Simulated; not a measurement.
Records of electronic-structure calculations.

## Al (Fm-3m, 1 atom in the cell): relaxing the cell for a phonon run

The structure is cubic, space group Fm-3m (No. 225). The conventional cell has a = 3.978 Å, b = 3.978 Å, c = 3.978 Å, α = 90.00°, β = 90.00°, γ = 90.00°. Nearest to Al lie 12 Al at 2.81 Å.

```yaml
method: DFT LDA, scalar-relativistic, plane waves, norm-conserving pseudopotentials
program: unnamed code
settings_of_one_run: cutoff 598.65 eV, 20×20×20 k-mesh, Methfessel-Paxton occupations, smearing width 0.2 eV, PAW set nc
cost: 3 runs, 4 s in all on 4 threads of Arm Neoverse V2, shared host (the runs of this entry)
space_group_after_relaxation_within_0p01_a: Fm-3m
lattice_constant_a: 3.978 Å
lattice_constant_b: 3.978 Å
lattice_constant_c: 3.978 Å
volume_per_atom: 15.7 Å³
```

The forces vanish by symmetry and the pressure is -0.003 GPa, within the tolerances set. The cell now holds 15.73 Å³/atom. The relaxation keeps the symmetry of its start, so it says nothing on stability against lower symmetry.

[Logs are printed without paths, hosts, clocks, repeated set-up lines and the standing remarks that a program may print on its own settings, such as how far it seeks lower states.]

[Hosts, paths, dates, database ids (printed as entryN), source tags and the programs' standing remarks are cut or masked in the printed files.]
